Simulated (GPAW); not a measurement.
# Quasiparticle gap of HfS2 (P-3m1) in GPAW

How does a plane-wave GW calculation on HfS2 (P-3m1) run from the first input to the gap?

Program: GPAW 26.7.0. Level of theory: PBE and many-body steps on it, plane waves. Results are calculated unless marked as measured.

**What was measured.**

- Gap 1.96 eV: fundamental indirect gap, first of three quoted experimental values; bulk crystal (quoted in “Stress-Tuned Optical Transitions in Layered 1T-MX2 (M=Hf, Zr, Sn; X=S, Se) Crystals”, 2022, pmc:9565717).

## (1) The starting structure

It takes space group P-3m1 (No. 164, trigonal). The conventional cell has a = 3.640 Å, b = 3.640 Å, c = 6.056 Å, α = 90.00°, β = 90.00°, γ = 120.00°. Nearest to Hf lie 6 S at 2.54 Å. S has 3 Hf at 2.54 Å nearest. Farther neighbours and most contacts between anions are not listed.

The cell and positions are those that the Materials Project relaxed with its own functionals (PBE, PBE+U or r2SCAN), kept fixed. Spin-orbit coupling is left out unless a step names it.

## (2) Ground state

This step: GPAW 26.7.0; DFT, PBE, plane waves, PAW.

The ground-state density comes first.

run.py reads:

```python
import json
import numpy as np
from gpaw.mpi import world
from ase import Atoms
from gpaw import GPAW, PW, FermiDirac

atoms = Atoms(['Hf', 'S', 'S'],
    cell=[[3.6396641800, 0.0000000000, 0.0000000000],
      [-1.8198320900, 3.1520416411, 0.0000000000],
      [0.0000000000, 0.0000000000, 6.0555624700]],
    scaled_positions=[[0.0000000000, 0.0000000000, 0.0000000000],
      [0.6666666667, 0.3333333333, 0.7639520500],
      [0.3333333333, 0.6666666667, 0.2360479500]],
    pbc=(True, True, True))
calc = GPAW(mode=PW(450),
    xc='PBE',
    kpts={'size': (6, 6, 4), 'gamma': True},
    occupations=FermiDirac(0.001),
    nbands=-7,
    convergence={'density': 1e-6, 'bands': -3},
    maxiter=100,
    txt='gs.txt')
atoms.calc = calc
res = {'energy': atoms.get_potential_energy()}
kpts = calc.get_ibz_k_points()
res['kpts'] = kpts
res['eigenvalues'] = [calc.get_eigenvalues(kpt=k) for k in range(len(kpts))]
res['n_electrons'] = calc.get_number_of_electrons()
calc.write('gs.gpw')

if world.rank == 0:
    with open('result.json', 'w') as f:
        json.dump(res, f, default=lambda x: x.tolist())
```

On the command line:

```sh
$ mpirun -n 8 gpaw python run.py
```

Numbers of over 12 decimals in the logs are rounded to 6 here.

The program printed:

```text
__  _  _
 | _ |_)|_||  |
 |__||  | ||/\| - 26.7.0

Input parameters:
  mode=PW(ecut=450.000000),
  convergence={'density': 1e-06, 'bands': -3},
  kpts=MonkhorstPack(size=(6, 6, 4), gamma=True),
  maxiter=100,
  nbands=-7,
  occupations=Occupations(name='fermi-dirac', width=0.001, fixmagmom=False),
  xc=XC(name='PBE')
  [... matrices ...]
Diagonalizing LCAO Hamiltonian
Converting LCAO to pw mode

            S

        S

       Hf

Atoms  # Å, Bohr magnetons
|   | symbol |         x |        y |        z |    initial magnetic moments |
| 0 |     Hf |  0.000000 | 0.000000 | 0.000000 | ( 0.0000,  0.0000,  0.0000) |
| 1 |      S |  1.819832 | 1.050681 | 4.626159 | ( 0.0000,  0.0000,  0.0000) |
| 2 |      S | -0.000000 | 2.101361 | 1.429403 | ( 0.0000,  0.0000,  0.0000) |

Unit cell  # Å
| periodic |         x |        y |        z |  lengths |     angles |
|      yes |  3.639664 | 0.000000 | 0.000000 | 3.639664 |  90.000000 |
|      yes | -1.819832 | 3.152042 | 0.000000 | 3.639664 |  90.000000 |
|      yes |  0.000000 | 0.000000 | 6.055562 | 6.055562 | 120.000000 |

Number of symmetries: 12
Symmetry operations  # r_c * U_cc + t_c -> r_c
|    | kind |            matrix            |
|  0 |  σ   |  1, 1, 0,  0,-1, 0,  0, 0, 1 |
|  1 |  S6  |  1, 1, 0, -1, 0, 0,  0, 0,-1 |
|  2 |  E   |  1, 0, 0,  0, 1, 0,  0, 0, 1 |
|  3 |  C2  |  1, 0, 0, -1,-1, 0,  0, 0,-1 |
|  4 |  C2  |  0, 1, 0,  1, 0, 0,  0, 0,-1 |
|  5 |  C3  |  0, 1, 0, -1,-1, 0,  0, 0, 1 |
|  6 |  S6  |  0,-1, 0,  1, 1, 0,  0, 0,-1 |
|  7 |  σ   |  0,-1, 0, -1, 0, 0,  0, 0, 1 |
|  8 |  σ   | -1, 0, 0,  1, 1, 0,  0, 0, 1 |
|  9 |  i   | -1, 0, 0,  0,-1, 0,  0, 0,-1 |
| 10 |  C3  | -1,-1, 0,  1, 0, 0,  0, 0, 1 |
| 11 |  C2  | -1,-1, 0,  0, 1, 0,  0, 0,-1 |

BZ-sampling:
  Number of BZ points: 144
  Number of IBZ points: 24

  Monkhorst-Pack size: [6, 6, 4]
  Monkhorst-Pack shift: [0.083333, 0.083333, 0.125]

K-points  # in reciprocal-cell coordinates
|     |                                coordinates |     weight |
|   0 | (  0.00000000,   0.00000000,   0.00000000) | 0.00694444 |
|   1 | (  0.00000000,   0.00000000,   0.25000000) | 0.01388889 |
|   2 | (  0.00000000,   0.00000000,   0.50000000) | 0.00694444 |
|   3 | (  0.16666667,   0.00000000,  -0.25000000) | 0.04166667 |
|   4 | (  0.16666667,   0.00000000,   0.00000000) | 0.04166667 |
|   5 | (  0.16666667,   0.00000000,   0.25000000) | 0.04166667 |
|   6 | (  0.16666667,   0.00000000,   0.50000000) | 0.04166667 |
|   7 | (  0.33333333,  -0.16666667,   0.00000000) | 0.04166667 |
|   8 | (  0.33333333,  -0.16666667,   0.25000000) | 0.08333333 |
|   9 | (  0.33333333,  -0.16666667,   0.50000000) | 0.04166667 |
| ... |                                            |            |
|  23 | (  0.50000000,   0.50000000,   0.50000000) | 0.02083333 |

Plane wave coefficients: 1528
Cutoff: 450.000000 eV

Spin-components: 1 (collinear spins)
Bands:           19
Projectors:      16
Spin-degeneracy: 2
Datatype:        complex128

  Storage: CPU
  Wave functions: 11_097_216 bytes (1_387_152 per core)
  Projectors: 13_433_472 bytes (1_679_184 per core)
  [... matrices ...]
Parallelization:
  kpt:    8
  domain: 1
  band:   1

Density:
  Valence electrons: 24.0
  Components: 1
  Grid points: [18 18 30]
  Charge: 0.0  # |e|

Potential:
  Grid points: [18 18 30]

species:
  Hf:
    name:    Hafnium
    Z:       72.0
    valence: 12
    core:    60
    charge:  0.0  # [|e|]
    compensation charges:
      type: gauss
      rc: 0.41  # [Å]
      lmax: 2
    cutoffs:
      filter: 2.36  # [Å]
      core: 4.02  # [Å]
    projectors
    | kind |    occ | energy [eV] | rcut [Å] |
    |   5s |  2.000 |     -66.831 |    1.397 |
    |   6s |  2.000 |      -5.097 |    1.397 |
    |   5p |  6.000 |     -35.599 |    1.307 |
    |   6p |  0.000 |      -1.401 |    1.307 |
    |   5d |  2.000 |      -2.699 |    1.334 |
    |    d |        |      24.513 |    1.334 |

    Using partial waves for Hf as LCAO basis

  S:
    name:    Sulfur
    Z:       16.0
    valence: 6
    core:    10
    charge:  0.0  # [|e|]
    compensation charges:
      type: gauss
      rc: 0.24  # [Å]
      lmax: 2
    cutoffs:
      filter: 1.77  # [Å]
      core: 1.66  # [Å]
    projectors
    | kind |    occ | energy [eV] | rcut [Å] |
    |   3s |  2.000 |     -17.254 |    0.974 |
    |   3p |  4.000 |      -7.008 |    0.979 |
    |    s |        |       9.957 |    0.974 |
    |    p |        |      20.203 |    0.979 |
    |    d |        |       0.000 |    0.900 |

    Using partial waves for S as LCAO basis

Reference energy: -431601.355070  # eV

eigensolver:
  PPCG
  Converge bands: -3
  niter=2

density mixing:
  MSR1-Mixer
  Pratt-step length: 0.05
  Maximum mixing coefficient: 0.75
  Old densities: 10
  SVD Regularization: 0.005
  Good broyden scale: 1.0
  Trust region scale: 1.0
  Backstep threshold: 4.0
  History deletion threshold: 6.0
  Fourier metric: weight=20.0, sigma=0.015

occupation numbers:
  Fermi-Dirac:
    width: 0.0010  # eV

poisson solver:
  ecut: 3600.000000  # eV

xc functional:
  name: PBE with 2 nearest neighbor stencil

Initialization done in: 0.742 s

convergence criteria:
- Maximum integral of absolute [dens]ity change: 1e-06 electrons / valence electron
- Maximum [total energy] change in last 3 cyles: 0.0005 eV / valence electron
- Maximum integral of absolute [eigenst]ate change: 4e-08 eV^2 / valence electron
maximum number of iterations: 100

SCF iterations
|iter     |     time |      energy | eigst |  dens |
|iter:   1|  |  -21.220885 | +0.83 |       |
|iter:   2|  |  -21.035425 | -0.73 | -1.01 |
|iter:   3|  |  -20.403769 | -0.59 | -1.06 |
|iter:   4|  |  -20.403919 | -1.29 | -1.57 |
|iter:   5|  |  -20.402927c| -2.16 | -1.85 |
|iter:   6|  |  -20.402143c| -2.91 | -2.09 |
|iter:   7|  |  -20.402160c| -4.57 | -3.31 |
|iter:   8|  |  -20.402162c| -5.56 | -3.70 |
|iter:   9|  |  -20.402162c| -6.82 | -4.62 |
|iter:  10|  |  -20.402162c| -7.50c| -5.38 |
|iter:  11|  |  -20.402162c| -7.97c| -6.00c|

Converged in 11 steps
SCF loop duration: 1.891 s (0.172 s/step)
Energy contributions relative to reference atoms: (reference = -431601.355070)
  [... matrices ...]
Energy contributions:
  Kinetic:          22.265338
  Coulomb:         -24.545221
  Zero:             -0.304863
  External:          0.000000
  Xc:              -17.817416
  Entropy:          -0.000000
  Spinorbit:         0.000000
  ----------------------------
  Free energy:     -20.402162
  Extrapolated:    -20.402162

dipole moment: (-6.613656, -11.455189, -22.007200)  # |e|*Ang

Fermi level: 5.519
Eigenvalues  # (at kpt = [0.000, 0.000, 0.000])
| band index |      eig [eV] | occ [0-2] |
|          0 |       -57.060 |     2.000 |
|        ... |               |           |
|          4 |        -8.166 |     2.000 |
|          5 |        -6.523 |     2.000 |
|          6 |         0.289 |     2.000 |
|          7 |         2.074 |     2.000 |
|          8 |         2.074 |     2.000 |
|          9 |         4.757 |     2.000 |
|         10 |         4.780 |     2.000 |
|         11 |         4.780 |     2.000 |
|         12 |         6.835 |     0.000 |
|         13 |         6.835 |     0.000 |
|         14 |         7.521 |     0.000 |
|         15 |        10.364 |     0.000 |
|         16 |        10.393 |     0.000 |
|         17 |        10.393 |     0.000 |
|         18 |        10.718 |     0.000 |

Gap: 1.225 eV
Transition (v -> c):
  (s=0, k=0, n=11, [0.00, 0.00, 0.00]) -> (s=0, k=23, n=12, [0.50, 0.50, 0.50])
Direct/indirect transitions are different
Direct gap: 1.978 eV
Transition at: (s=0, k=4, n=11, [0.17, 0.00, 0.00])
# Writing to gs.gpw (mode='')
  [... matrices ...]
```

Wall time 4.2 s (8 MPI ranks of Arm Neoverse V2, shared host); peak memory 1.2 GiB; 32 s of CPU time.

This step gave:

* total energy: -20.40 eV
* gap: 1.225 eV
* k of the valence top: 0, 0, 0
* k of the conduction bottom: 0.5, 0.5, 0.5
* least direct gap: 1.978 eV

The gap is indirect, with the least direct gap 0.75 eV higher.

## (3) Empty states on the mesh, 6×6×4 mesh, 456 bands

The sums over transitions need many empty states on a uniform mesh; this step solves for them.

run.py reads:

```python
import json
import numpy as np
from gpaw.mpi import world
from gpaw import GPAW

calc = GPAW('gs.gpw').fixed_density(kpts={'size': (6, 6, 4), 'gamma': True},
    parallel={'domain': 1, 'band': 1},
    txt='nscf.txt')
calc.diagonalize_full_hamiltonian(nbands=456)
calc.write('full.gpw', mode='all')
res = {}
kpts = calc.get_ibz_k_points()
res['kpts'] = kpts
res['eigenvalues'] = [calc.get_eigenvalues(kpt=k) for k in range(len(kpts))]
res['n_electrons'] = calc.get_number_of_electrons()

if world.rank == 0:
    with open('result.json', 'w') as f:
        json.dump(res, f, default=lambda x: x.tolist())
```

On the command line:

```sh
$ mpirun -n 8 gpaw python run.py
```

The program printed:

```text
Diagonalizing LCAO Hamiltonian
Converting LCAO to pw mode
convergence criteria:
- Maximum integral of absolute [eigenst]ate change: 4e-08 eV^2 / valence electron
maximum number of iterations: 100

SCF iterations
|iter     |     time |      energy | eigst |  dens |
|iter:   1|  |             | +0.59 |       |
|iter:   2|  |             | -0.67 |       |
|iter:   3|  |             | -1.91 |       |
[...]
|iter:   9|  |             | -6.42 |       |
|iter:  10|  |             | -6.99 |       |
|iter:  11|  |             | -7.48c|       |
SCF steps: 11
  __  _  _
 | _ |_)|_||  |
 |__||  | ||/\| - 26.7.0

Input parameters:
  mode=PW(ecut=450.000000),
  convergence={'density': 1e-06, 'bands': -3},
  gpts=array([18, 18, 30]),
  kpts=MonkhorstPack(size=(6, 6, 4), gamma=True),
  maxiter=100,
  nbands=19,
  occupations=Occupations(name='fermi-dirac', width=0.001, fixmagmom=False),
  parallel={'domain': 1, 'band': 1},
  xc=XC(name='PBE')
Matrix size: 1521x1521
# Writing to full.gpw (mode='all')
  [... matrices ...]

timing:  # [seconds]
  Total: 13.492  # ━━━━━━━━━━━━━━━━━━━━━━━━━━━━━━━━━━━━━━━━━━━━━━━━━━━━━━━━━━
```

Elapsed: 17 s, on 8 MPI ranks; peak memory 2.9 GiB.

Numbers from this step:

```yaml
gap: 1.225 eV
k_of_the_valence_top: 0, 0, 0
k_of_the_conduction_bottom: 0.5, 0.5, 0.5
least_direct_gap: 1.978 eV
k_points_computed: 24
lowest_point_of_the_top_converged_band_above_the_valence_top: 188.7635 eV
```

On this mesh the gap is 1.225 eV.

## (4) Screening and self-energy, 6×6×4 mesh, 207 bands, screening to 120 eV

G0W0 replaces the xc potential by the self-energy, built once from these orbitals. Only a window of levels is corrected, while the sums run over the empty bands that the input names.

This step: G0W0 on PBE, plane waves, PAW.

run.py reads:

```python
import json
import numpy as np
from gpaw.mpi import world
from gpaw.response.g0w0 import G0W0

gw = G0W0('full.gpw',
    filename='gw',
    kpts=[0, 4, 23],
    bands=(10, 14),
    ecut=120,
    nbands=207,
    integrate_gamma='WS',
    ppa=True)
gw.calculate()
res = {mode: {k: v for k, v in r.items() if k != 'sigma_eskwn'}
       for mode, r in gw.all_results.items()}

if world.rank == 0:
    with open('result.json', 'w') as f:
        json.dump(res, f, default=lambda x: x.tolist())
```

On the command line:

```sh
$ mpirun -n 8 gpaw python run.py
```

The program printed:

```text
Using integrator: PointIntegrator
FrequencyGridDescriptor(from 0.000+0.000j to 0.000+27.211j eV, 2 points)
Nonperiodic BCs:  [False False False]
Using integrator: PointIntegrator
FrequencyGridDescriptor(from 0.000+0.000j to 0.000+27.211j eV, 2 points)
Nonperiodic BCs:  [False False False]
  ___  _ _ _
 |   || | | |
 | | || | | |
 |__ ||_____|
 |___|

BZ k-points: Symmetries present (total): 12

  [... matrices ...]
144 k-points: 6 x 6 x 4 Monkhorst-Pack grid + [1/12,1/12,1/8]
24 k-points in the irreducible part of the Brillouin zone
       k-points in crystal coordinates                weights
   0:     0.00000000    0.00000000    0.00000000          1/144
   1:     0.00000000    0.00000000    0.25000000          2/144
   2:     0.00000000    0.00000000    0.50000000          1/144
   3:     0.16666667    0.00000000   -0.25000000          6/144
   4:     0.16666667    0.00000000    0.00000000          6/144
   5:     0.16666667    0.00000000    0.25000000          6/144
   6:     0.16666667    0.00000000    0.50000000          6/144
   7:     0.33333333   -0.16666667    0.00000000          6/144
   8:     0.33333333   -0.16666667    0.25000000         12/144
   9:     0.33333333   -0.16666667    0.50000000          6/144
          ...
  23:     0.50000000    0.50000000    0.50000000          3/144

Distributing spins, k-points and bands (1 x 3 x 4) over 8 processes
Number of blocks: 1

Quasi particle states:
k-points (IBZ indices): [0, 4, 23]
Band range: (10, 14)
  [... matrices ...]
Computational parameters:
Plane wave cut-off: 120 eV
Number of bands: 207
Coulomb cutoff: None
Broadening: 0.1 eV

fxc modes: GW
Kernel: RPA
Using Godby-Needs plasmon-pole approximation:
  Fitting energy: i*E0, E0 = 1.000 Hartree
Summing all q:

Calculating screened Coulomb potential
No Coulomb truncation
FrequencyGridDescriptor(from 0.000+0.000j to 0.000+27.211j eV, 2 points)
Removing empty qpoint cache files...

Calculating chi0 body with:
    Ground state adapter containing:
    Number of spins: 1
    Number of kpoints: 144
    Number of irreducible kpoints: 24
    Number of completely occupied states: 12
    Number of partially occupied states: 12
    Occupied states memory: 1.77978515625 M / cpu

    Linear response parametrization:
    q_c: [1.3877787807814457e-17, 1.3877787807814457e-17, 0.0]
    Number of frequency points: 2
    Planewave cutoff: 120.0
    Number of bands: 207
    Number of planewaves: 209
    Broadening (eta): 1e-06
    comm.size: 8
    kncomm.size: 8
    blockcomm.size: 1

    Memory estimate of potentially large arrays:
        chi0_wGG: 1.333038 M / cpu
Integrating chi0 body.

Symmetries of q_c:
    Direct symmetries (Uq -> q): 12
    Indirect symmetries (TUq -> q): 0
In total 12 allowed symmetries.

  [... matrices ...]
24 groups of equivalent kpoints. 83.333333% reduction.

Integral kind: response function
Integrating chi0 head and wings.

Symmetries of q_c:
    Direct symmetries (Uq -> q): 12
    Indirect symmetries (TUq -> q): 0
In total 12 allowed symmetries.

  [... matrices ...]
24 groups of equivalent kpoints. 83.333333% reduction.

Integral kind: response function wings

Calculating chi0 body with:
    Ground state adapter containing:
    Number of spins: 1
    Number of kpoints: 144
    Number of irreducible kpoints: 24
    Number of completely occupied states: 12
    Number of partially occupied states: 12
[... the further q-points ...]

Results:
f:      Occupation numbers
eps:     KS-eigenvalues [eV]
vxc:     KS vxc [eV]
exx:     Exact exchange [eV]
sigma:   Self-energies [eV]
dsigma:  Self-energy derivatives
Z:       Renormalization factors
qp:      QP-energies [eV]

k-point 0 (0): (0.000, 0.000, 0.000)                GW
band       f     eps     vxc     exx   sigma  dsigma       Z      qp
                                                                   GW
  10   1.000   4.780 -16.050 -18.254   1.524  -0.281   0.781   4.249
  11   1.000   4.780 -16.050 -18.254   1.524  -0.281   0.781   4.249
  12   0.000   6.835 -15.916 -10.809  -4.286  -0.251   0.799   7.492
  13   0.000   6.835 -15.916 -10.808  -4.286  -0.251   0.799   7.492

k-point 1 (4): (0.167, 0.000, 0.000)                GW
band       f     eps     vxc     exx   sigma  dsigma       Z      qp
                                                                   GW
  10   1.000   4.179 -15.648 -17.877   1.535  -0.280   0.781   3.637
  11   1.000   4.773 -15.726 -18.126   1.694  -0.288   0.777   4.225
  12   0.000   6.752 -15.365 -10.502  -4.130  -0.252   0.799   7.337
  13   0.000   7.590 -16.422 -11.131  -4.440  -0.264   0.791   8.263

k-point 2 (23): (0.500, 0.500, 0.500)                GW
band       f     eps     vxc     exx   sigma  dsigma       Z      qp
                                                                   GW
  10   1.000   3.754 -15.605 -18.422   1.983  -0.286   0.778   3.105
  11   1.000   3.915 -15.348 -18.154   1.981  -0.293   0.773   3.277
  12   0.000   6.005 -14.413 -10.078  -3.750  -0.249   0.801   6.473
  13   0.000   8.851 -18.103 -11.822  -5.161  -0.278   0.783   9.727
```

Run time: 3.5 min. Hardware: 8 MPI ranks; peak memory 2.7 GiB.

This step gave:

- G0W0 gap on the points computed: 2.224 eV
- least direct G0W0 gap on the computed points: 3.112 eV
- Z at the valence top: 0.7806
- Z at the conduction bottom: 0.8006
- starting gap on the mesh: 1.225 eV
- k of the valence top: 0, 0, 0
- k of the conduction bottom: 0.5, 0.5, 0.5

The gap on the mesh goes from 1.23 eV to 2.22 eV, a correction of +1.00 eV.

Limits: finite bands, cutoff and mesh; no spin-orbit coupling. v1 is the top filled band, c1 the lowest empty one. The levels before and after the correction (eV, zero at the valence-band top of each column):

|  | conduction bottom | valence top |
| --- | --- | --- |
| Kohn-Sham | 1.23 | 0.00 |
| G0W0 | 2.22 | 0.00 |

```
                      level  energy (eV)
Kohn-Sham           Γ v2-v1        0.000
Kohn-Sham           Γ c1-c2        2.055
Kohn-Sham  (0.5 0.5 0.5) v2       -1.026
Kohn-Sham  (0.5 0.5 0.5) v1       -0.865
Kohn-Sham  (0.5 0.5 0.5) c1        1.225
Kohn-Sham  (0.5 0.5 0.5) c2        4.071
     G0W0           Γ v2-v1        0.000
     G0W0           Γ c1-c2        3.243
     G0W0  (0.5 0.5 0.5) v2       -1.144
     G0W0  (0.5 0.5 0.5) v1       -0.972
     G0W0  (0.5 0.5 0.5) c1        2.224
     G0W0  (0.5 0.5 0.5) c2        5.478
```

## (5) Where the time went

Times are wall times on 8 MPI ranks of Arm Neoverse V2, shared host, good to a factor of about two.

```csv
step,time,share,memory (GiB)
ground state,4.2 s,2 %,1.2
empty states on the mesh,17 s,7 %,2.9
screening and self-energy,3.5 min,91 %,2.7
```

## (6) What came out

```yaml
pbe_gap: 1.23 eV, indirect
g0w0_gap_on_the_mesh: 2.22 eV
gw_settings: 6×6×4 mesh, 207 bands, screening to 120 eV, Godby-Needs plasmon pole
known_limits: not at the basis limit; no spin-orbit coupling
```

**Reading.** G0W0 moves the gap on the mesh from 1.23 eV to 2.22 eV (+1.00 eV), with Z of 0.78 and 0.80 at the edges. Only 3 of the mesh's irreducible points were corrected, so a valley elsewhere could overtake. The dearest step here is «screening and self-energy». Against experiment, by G0W0@PBE: the gap of 2.22 eV lies +0.26 eV from the measured 1.96 eV (indirect, quoted 2022). The calculation has static nuclei and no excitons; a measured gap holds zero-point and thermal motion, which mostly lowers it. Bands and cutoff are finite, so the gap is not at the basis limit. The miss can reach some tenths of an eV and take either sign; the mesh is an error of its own. These stock PAW sets were not made for GW; the filled d or f shell of Hf lies in the frozen core, which bears on start and correction. In the G0W0 run levels were corrected at 3 k points alone, so a gap called «on the mesh» is the least over those, and an edge elsewhere would be missed. The many-body steps are scalar-relativistic: spin-orbit coupling is not in them.

[Paths, hosts, dates, memory and timing lines, banners, echoed tables and standing remarks are left out of the program output.]

[Logs are printed without paths, hosts, clocks, repeated set-up lines and the standing remarks that a program may print on its own settings, such as how far it seeks lower states.]

[Runs of the session that timed out or met a known fault of the program may be left out.]

[Hosts, paths, dates, database ids (printed as entryN), source tags and the programs' standing remarks are cut or masked in the printed files.]
